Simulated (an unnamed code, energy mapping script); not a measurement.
# Ba2FeMoO6: energy mapping under PBEsol+U (3.6/1.6 eV, AMF)

How strongly do the moments of Ba2FeMoO6 couple under PBEsol+U (3.6/1.6 eV, AMF)? The plan is to run several orders and fit a Heisenberg model.

Main program and level: unnamed code; PBEsol with U = 3.6 eV on Fe d and U = 1.6 eV on Mo d, around mean field, ortho-atomic projectors, standard search for lower states, double counting around the mean field; plane waves, U on orthogonalised atomic orbitals unless named otherwise, collinear spin, no spin–orbit coupling.

### 1. The starting structure

It takes space group Fm-3m (No. 225, cubic). The conventional cell has a = 8.069 Å, b = 8.069 Å, c = 8.069 Å, α = 90.00°, β = 90.00°, γ = 90.00°. Ba has 12 O at 2.85 Å nearest. Nearest to Fe lie 6 O at 2.07 Å. Nearest to Mo lie 6 O at 1.96 Å. Nearest to O lie 1 Mo at 1.96 Å and 1 Fe at 2.07 Å and 4 Ba at 2.85 Å. Farther neighbours and most contacts between anions are not listed.

Structure file:

```cif
data_structure
_symmetry_space_group_name_H-M 'Fm-3m'
_symmetry_Int_Tables_number 225
_cell_length_a 8.0690
_cell_length_b 8.0690
_cell_length_c 8.0690
_cell_angle_alpha 90.000
_cell_angle_beta 90.000
_cell_angle_gamma 90.000
_cell_volume 525.36
loop_
_atom_site_label
_atom_site_type_symbol
_atom_site_symmetry_multiplicity
_atom_site_Wyckoff_symbol
_atom_site_fract_x
_atom_site_fract_y
_atom_site_fract_z
_atom_site_occupancy
Ba1 Ba 8 c 0.25000 0.75000 0.75000 1
Fe1 Fe 4 b 0.50000 0.00000 0.00000 1
Mo1 Mo 4 a 0.00000 0.00000 0.00000 1
O1 O 24 e 0.24320 0.00000 0.00000 1
```

A Hubbard U penalises fractional filling of the shell. It raises the cost of virtual hops to the neighbours, so couplings that rest on such hops usually weaken. Double counting around the mean field suits weakly correlated, itinerant shells better than the localised limit. Settings are also changed on purpose: standard search for lower states, double counting around the mean field.

### 2. Parallel start in cell A (20 atoms)

The parallel order is the zero of energy for this cell and mesh.

input.yaml reads:

```yaml
crystal:
  lattice:
    - [0.0, -4.0345, -4.0345]
    - [-4.0345, 0.0, -4.0345]
    - [4.0345, 4.0345, -8.069]
  atoms:
    - { symbol: Ba, position: [0.125, 0.125, 0.625] }
    - { symbol: Ba, position: [0.625, 0.625, 0.125] }
    - { symbol: Ba, position: [0.375, 0.375, 0.875] }
    - { symbol: Ba, position: [0.875, 0.875, 0.375] }
    - { symbol: Fe, position: [0.75, 0.75, 0.75], spin: 4.0 }
    - { symbol: Fe, position: [0.25, 0.25, 0.25], spin: 4.0 }
    - { symbol: Mo, position: [0.5, 0.5, 0.5] }
    - { symbol: Mo, position: [0.0, 0.0, 0.0] }
    - { symbol: O, position: [0.6216, 0.1352, 0.6216] }
    - { symbol: O, position: [0.1216, 0.6352, 0.1216] }
    - { symbol: O, position: [0.1352, 0.6216, 0.6216] }
    - { symbol: O, position: [0.6352, 0.1216, 0.1216] }
    - { symbol: O, position: [0.8784, 0.3648, 0.8784] }
    - { symbol: O, position: [0.3784, 0.8648, 0.3784] }
    - { symbol: O, position: [0.3648, 0.8784, 0.8784] }
    - { symbol: O, position: [0.8648, 0.3784, 0.3784] }
    - { symbol: O, position: [0.8784, 0.8784, 0.8784] }
    - { symbol: O, position: [0.3784, 0.3784, 0.3784] }
    - { symbol: O, position: [0.6216, 0.6216, 0.6216] }
    - { symbol: O, position: [0.1216, 0.1216, 0.1216] }
magnetization:
  spin_polarized: true
kpoints:
  mp_grid: { grid: [5, 5, 5] }
hamiltonian:
  xc: pbesol
  hubbard:
    sites:
      - { species: Fe, l: d, u_eff: 3.6 }
      - { species: Mo, l: d, u_eff: 1.6 }
    double_counting: amf
    projectors: ortho-atomic
scf:
  occupations: { method: fermi_dirac, width: 0.05 }
  lower_state_search: standard
output:
  eigenvalues: true
```

On the command line:

```console
$ dft run input.yaml --threads 4 --pin off --max-ram 14336MiB --backend cpu --events-out ev --progress --plain --runs-dir out
```

Numbers of over 12 decimals in the logs are rounded to 6 here.

What it wrote:

```text
Engine: dft, aarch64-unknown-linux-gnu
Pseudopotentials: kind: paw
Pseudopotential: Ba, paw, valence charge 10, recommended cutoff 420 eV (normal), Ba.paw
Pseudopotential: Fe, paw, valence charge 16, recommended cutoff 420 eV (normal), Fe.paw
Pseudopotential: Mo, paw, valence charge 14, recommended cutoff 420 eV (normal), Mo.paw
Pseudopotential: O, paw, valence charge 6, recommended cutoff 420 eV (normal), O.paw
Functional definition: PBEsol
  exchange = pbesol_x
  correlation = pbesol_c
Crystal: 20 atoms, lattice volume = 262.681 Å³
Basis set: ecut = 420 eV, 5173 PW (Γ)
Bands: 110, of which v1, the nominal top of the filled ones, is band 86 counted from 1 (85 counted from 0)
Symmetry: 24 space group operations
Space group: Fm-3m (ITA 225), of the structure as read, at distance tolerance 6.4e-5 Å
Magnetic group: BNS 225.116 (UNI 1618), of the structure as read, at distance tolerance 6.4e-5 Å
k-points: 19 of 125
Non-local potential: Ba, projectors of the file, l = 0: 3, l = 1: 2, l = 2: 2, l = 3: 2
Non-local potential: Fe, projectors of the file, l = 0: 3, l = 1: 2, l = 2: 3, l = 3: 1
Non-local potential: Mo, projectors of the file, l = 0: 3, l = 1: 2, l = 2: 2, l = 3: 1
Non-local potential: O, projectors of the file, l = 0: 2, l = 1: 2, l = 2: 1
PAW form: soft (Blöchl's): semilocal exchange-correlation on the pseudo side does not see the compensation charge
PAW frozen core: Ba, regenerated for the run's functional, and the local potential with it (the file was generated under x = pbe(κ = 0.804, μ = 0.219515), c = pbe(β = 0.066725))
PAW frozen core: Fe, regenerated for the run's functional, and the local potential with it (the file was generated under x = pbe(κ = 0.804, μ = 0.219515), c = pbe(β = 0.066725))
PAW frozen core: Mo, regenerated for the run's functional, and the local potential with it (the file was generated under x = pbe(κ = 0.804, μ = 0.219515), c = pbe(β = 0.066725))
PAW frozen core: O, regenerated for the run's functional, and the local potential with it (the file was generated under x = pbe(κ = 0.804, μ = 0.219515), c = pbe(β = 0.066725))
PAW one-centre angular grid: Ba, 194 points (default); XC on 64 Gauss nodes
PAW one-centre angular grid: Fe, 590 points (default); XC on 64 Gauss nodes
PAW one-centre angular grid: Mo, 590 points (default); XC on 64 Gauss nodes
PAW one-centre angular grid: O, 110 points (default); XC on 64 Gauss nodes
Initial density: superposition of atomic densities (chi_scale 0.1, normalization cell, long waves kept (reshape's long-wave potential 0.00 eV rms))
Starting moments: Σ|m| = 8 μB on 2 of 20 sites
Initial wavefunctions: pseudopotential atomic-orbital guess
Functional: x = pbesol(κ = 0.804, μ = 0.123457), c = pbesol(β = 0.046)
[...]
Starting moments: Σ|m| = 6.3 μB on 2 of 20 sites
[...]
spin=Collinear: Kerker preconditioning applied to the charge; magnetization (m = ρ↑ − ρ↓) channel mixes plain (no charge-response kernel on spin).
[...]
spin-set hold released at iteration 7 (site moments contracting): the magnetisation degrees of freedom join the quasi-Newton model from the next iteration; the mixer history was flushed
[...]
SCF 5 converged in 18 iterations: F = -48890.129284 eV  dr2 = 2.49e-8
an SCF from antiferromagnetic starting moments (0.00, 0.00, 0.00, 0.00, 3.15, -3.15, 0.00, 0.00, 0.00, 0.00, 0.00, 0.00, 0.00, 0.00, 0.00, 0.00, 0.00, 0.00, 0.00, 0.00 Bohr magnetons, atom by atom) closed no lower than the state that the run had reached (+684.14 meV in free energy), which stands; the SCF set out from the atoms and, under a Hubbard term, can stand on another filling of the shells than the run's state, so that by this SCF it is not known whether that order lies lower
Symmetry: 4 space group operations
k-points: 63 of 125
[...]
spin=Collinear: Kerker preconditioning applied to the charge; magnetization (m = ρ↑ − ρ↓) channel mixes plain (no charge-response kernel on spin).
[...]
an SCF along what the orbitals of the run's state read of its open shells (or to have them read: on a GPU, or by another smearing), with 20 of the crystal's symmetry operations given up (63 k-points in place of 19), reached no lower state that the run goes on to. This is no proof of a minimum
[...]
spin=Collinear: Kerker preconditioning applied to the charge; magnetization (m = ρ↑ − ρ↓) channel mixes plain (no charge-response kernel on spin).
[...]
an SCF along what the orbitals of the run's state read of its open shells (or to have them read: on a GPU, or by another smearing), with 20 of the crystal's symmetry operations given up (39 k-points in place of 19), reached no lower state that the run goes on to. This is no proof of a minimum
Starting moments: Σ|m| = 18 μB on 4 of 20 sites
[...]
spin=Collinear: Kerker preconditioning applied to the charge; magnetization (m = ρ↑ − ρ↓) channel mixes plain (no charge-response kernel on spin).
[...]
SCF 6 converged in 22 iterations: F = -48890.187385 eV  dr2 = 1.39e-8
[...]
spin=Collinear: Kerker preconditioning applied to the charge; magnetization (m = ρ↑ − ρ↓) channel mixes plain (no charge-response kernel on spin).
[...]
spin=Collinear: Resta preconditioning applied to the charge; magnetization (m = ρ↑ − ρ↓) channel mixes plain (no charge-response kernel on spin).
[...]
this SCF's setup event announced max_iter 8: a cap that the engine derives, which gives way to 168 iterations because this look along open shells stands lower than the state that it set out from. From here on the SCF can send more iterations than it announced.
[...]
SCF 7 converged in 9 iterations: F = -48892.951780 eV  dr2 = 2.47e-9
[...]
spin=Collinear: Resta preconditioning applied to the charge; magnetization (m = ρ↑ − ρ↓) channel mixes plain (no charge-response kernel on spin).
[...]
SCF 8 converged in 2 iterations: F = -48892.951780 eV  dr2 = 8.68e-10
[...]
spin=Collinear: Resta preconditioning applied to the charge; magnetization (m = ρ↑ − ρ↓) channel mixes plain (no charge-response kernel on spin).
[...]
```

Wall time 45 min (4 threads of Arm Neoverse V1, shared host); peak memory 8.9 GiB.

The run was stopped unfinished when the time set aside for it ran out, so what it printed is not taken as a result.

### 3. Run 2 (parallel; cell B, 20 atoms)

A new cell needs its own zero of energy.

input.yaml, the sections that differ from step 2:

```yaml
crystal:
  lattice:
    - [0.0, -4.0345, -4.0345]
    - [0.0, 4.0345, -4.0345]
    - [8.069, 0.0, 0.0]
  atoms:
    - { symbol: Ba, position: [0.0, 0.5, 0.75] }
    - { symbol: Ba, position: [0.5, 0.0, 0.25] }
    - { symbol: Ba, position: [0.0, 0.5, 0.25] }
    - { symbol: Ba, position: [0.5, 0.0, 0.75] }
    - { symbol: Fe, position: [0.5, 0.5, 0.0], spin: 4.0 }
    - { symbol: Fe, position: [0.0, 0.0, 0.5], spin: 4.0 }
    - { symbol: Mo, position: [0.5, 0.5, 0.5] }
    - { symbol: Mo, position: [0.0, 0.0, 0.0] }
    - { symbol: O, position: [0.5, 0.5, 0.7432] }
    - { symbol: O, position: [0.0, 0.0, 0.2432] }
    - { symbol: O, position: [0.7568, 0.2432, 0.0] }
    - { symbol: O, position: [0.2568, 0.7432, 0.5] }
    - { symbol: O, position: [0.5, 0.5, 0.2568] }
    - { symbol: O, position: [0.0, 0.0, 0.7568] }
    - { symbol: O, position: [0.2432, 0.7568, 0.0] }
    - { symbol: O, position: [0.7432, 0.2568, 0.5] }
    - { symbol: O, position: [0.7568, 0.7568, 0.0] }
    - { symbol: O, position: [0.2568, 0.2568, 0.5] }
    - { symbol: O, position: [0.2432, 0.2432, 0.0] }
    - { symbol: O, position: [0.7432, 0.7432, 0.5] }
kpoints:
  mp_grid: { grid: [5, 5, 3] }
# magnetization, hamiltonian, scf, output: as in step 2
```

What it wrote:

```text
Engine: dft, aarch64-unknown-linux-gnu
Pseudopotentials: kind: paw
Pseudopotential: Ba, paw, valence charge 10, recommended cutoff 420 eV (normal), Ba.paw
Pseudopotential: Fe, paw, valence charge 16, recommended cutoff 420 eV (normal), Fe.paw
Pseudopotential: Mo, paw, valence charge 14, recommended cutoff 420 eV (normal), Mo.paw
Pseudopotential: O, paw, valence charge 6, recommended cutoff 420 eV (normal), O.paw
Functional definition: PBEsol
  exchange = pbesol_x
  correlation = pbesol_c
Crystal: 20 atoms, lattice volume = 262.681 Å³
Basis set: ecut = 420 eV, 5175 PW (Γ)
Bands: 110, of which v1, the nominal top of the filled ones, is band 86 counted from 1 (85 counted from 0)
Symmetry: 32 space group operations
Space group: Fm-3m (ITA 225), of the structure as read, at distance tolerance 6.4e-5 Å
Magnetic group: BNS 225.116 (UNI 1618), of the structure as read, at distance tolerance 6.4e-5 Å
k-points: 12 of 75
Non-local potential: Ba, projectors of the file, l = 0: 3, l = 1: 2, l = 2: 2, l = 3: 2
Non-local potential: Fe, projectors of the file, l = 0: 3, l = 1: 2, l = 2: 3, l = 3: 1
Non-local potential: Mo, projectors of the file, l = 0: 3, l = 1: 2, l = 2: 2, l = 3: 1
Non-local potential: O, projectors of the file, l = 0: 2, l = 1: 2, l = 2: 1
PAW form: soft (Blöchl's): semilocal exchange-correlation on the pseudo side does not see the compensation charge
PAW frozen core: Ba, regenerated for the run's functional, and the local potential with it (the file was generated under x = pbe(κ = 0.804, μ = 0.219515), c = pbe(β = 0.066725))
PAW frozen core: Fe, regenerated for the run's functional, and the local potential with it (the file was generated under x = pbe(κ = 0.804, μ = 0.219515), c = pbe(β = 0.066725))
PAW frozen core: Mo, regenerated for the run's functional, and the local potential with it (the file was generated under x = pbe(κ = 0.804, μ = 0.219515), c = pbe(β = 0.066725))
PAW frozen core: O, regenerated for the run's functional, and the local potential with it (the file was generated under x = pbe(κ = 0.804, μ = 0.219515), c = pbe(β = 0.066725))
PAW one-centre angular grid: Ba, 194 points (default); XC on 64 Gauss nodes
PAW one-centre angular grid: Fe, 590 points (default); XC on 64 Gauss nodes
PAW one-centre angular grid: Mo, 590 points (default); XC on 64 Gauss nodes
PAW one-centre angular grid: O, 110 points (default); XC on 64 Gauss nodes
Initial density: superposition of atomic densities (chi_scale 0.1, normalization cell, long waves kept (reshape's long-wave potential 0.00 eV rms))
Starting moments: Σ|m| = 8 μB on 2 of 20 sites
Initial wavefunctions: pseudopotential atomic-orbital guess
Functional: x = pbesol(κ = 0.804, μ = 0.123457), c = pbesol(β = 0.046)
[...]
spin=Collinear: Resta preconditioning applied to the charge; magnetization (m = ρ↑ − ρ↓) channel mixes plain (no charge-response kernel on spin).
[...]
SCF 7 converged in 2 iterations: F = -48892.008726 eV  dr2 = 5.39e-9
[...]
Symmetry: 2 space group operations
k-points: 38 of 75
the translation (0.5, 0.5, 0.5) carries every atom to within crystal.symmetry.tolerance of an atom of its element with the starting moment reversed, but both spin channels are solved: the run starts from a saved state that isn't shown to keep it, or this solve from the single point that its walk made first
[...]
spin=Collinear: Resta preconditioning applied to the charge; magnetization (m = ρ↑ − ρ↓) channel mixes plain (no charge-response kernel on spin).
[...]
SCF 8 converged in 7 iterations: F = -48892.011777 eV  dr2 = 1.37e-8
the translation (0.5, 0.5, 0.5) carries every atom to within crystal.symmetry.tolerance of an atom of its element with the starting moment reversed, but both spin channels are solved: the run starts from a saved state that isn't shown to keep it, or this solve from the single point that its walk made first
[...]
spin=Collinear: Resta preconditioning applied to the charge; magnetization (m = ρ↑ − ρ↓) channel mixes plain (no charge-response kernel on spin).
[...]
SCF 9 converged in 2 iterations: F = -48892.011777 eV  dr2 = 3.28e-9
the translation (0.5, 0.5, 0.5) carries every atom to within crystal.symmetry.tolerance of an atom of its element with the starting moment reversed, but both spin channels are solved: the run starts from a saved state that isn't shown to keep it, or this solve from the single point that its walk made first
[...]
spin=Collinear: Resta preconditioning applied to the charge; magnetization (m = ρ↑ − ρ↓) channel mixes plain (no charge-response kernel on spin).
[...]
Starting moments: Σ|m| = 18 μB on 4 of 20 sites
[...]
spin=Collinear: Kerker preconditioning applied to the charge; magnetization (m = ρ↑ − ρ↓) channel mixes plain (no charge-response kernel on spin).
[...]
spin-set hold released at iteration 10 (site moments contracting): the magnetisation degrees of freedom join the quasi-Newton model from the next iteration; the mixer history was flushed
[...]
SCF 10 converged in 40 iterations: F = -48889.895455 eV  dr2 = 9.04e-10
the translation (0.5, 0.5, 0.5) carries every atom to within crystal.symmetry.tolerance of an atom of its element with the starting moment reversed, but both spin channels are solved: the run starts from a saved state that isn't shown to keep it, or this solve from the single point that its walk made first
[...]
spin=Collinear: Resta preconditioning applied to the charge; magnetization (m = ρ↑ − ρ↓) channel mixes plain (no charge-response kernel on spin).
[...]
this SCF's setup event announced max_iter 8: a cap that the engine derives, which gives way to 118 iterations because this look along open shells stands lower than the state that it set out from. From here on the SCF can send more iterations than it announced.
```

The job ended after 45 min (4 threads; peak memory 5.9 GiB).

The run was stopped unfinished when the time set aside for it ran out, so what it printed is not taken as a result.

### 4. The fit

Each energy difference is a sum of couplings weighted by the pairs that the order reverses. A few near shells are fitted to the differences by least squares. Energies are those extrapolated to zero occupation width, not the free energies F.

No pair of orders in one cell converged with its signs kept, so no coupling can be fitted.

### 5. Summary of results

```json
{
 "couplings": "not obtained"
}
```

The runs did not converge or finish, so there are no energies to compare.

[Logs and program files are shortened in this print: banners, set-up blocks, solver, clock and traceback lines can be left out without a mark of their own.]

[Logs are printed without paths, hosts, clocks, repeated set-up lines and the standing remarks that a program may print on its own settings, such as how far it seeks lower states.]

[Hosts, paths, dates, database ids (printed as entryN), source tags and the programs' standing remarks are cut or masked in the printed files.]

[Where a cell is said to come from a database of computed structures, the database is the Materials Project.]
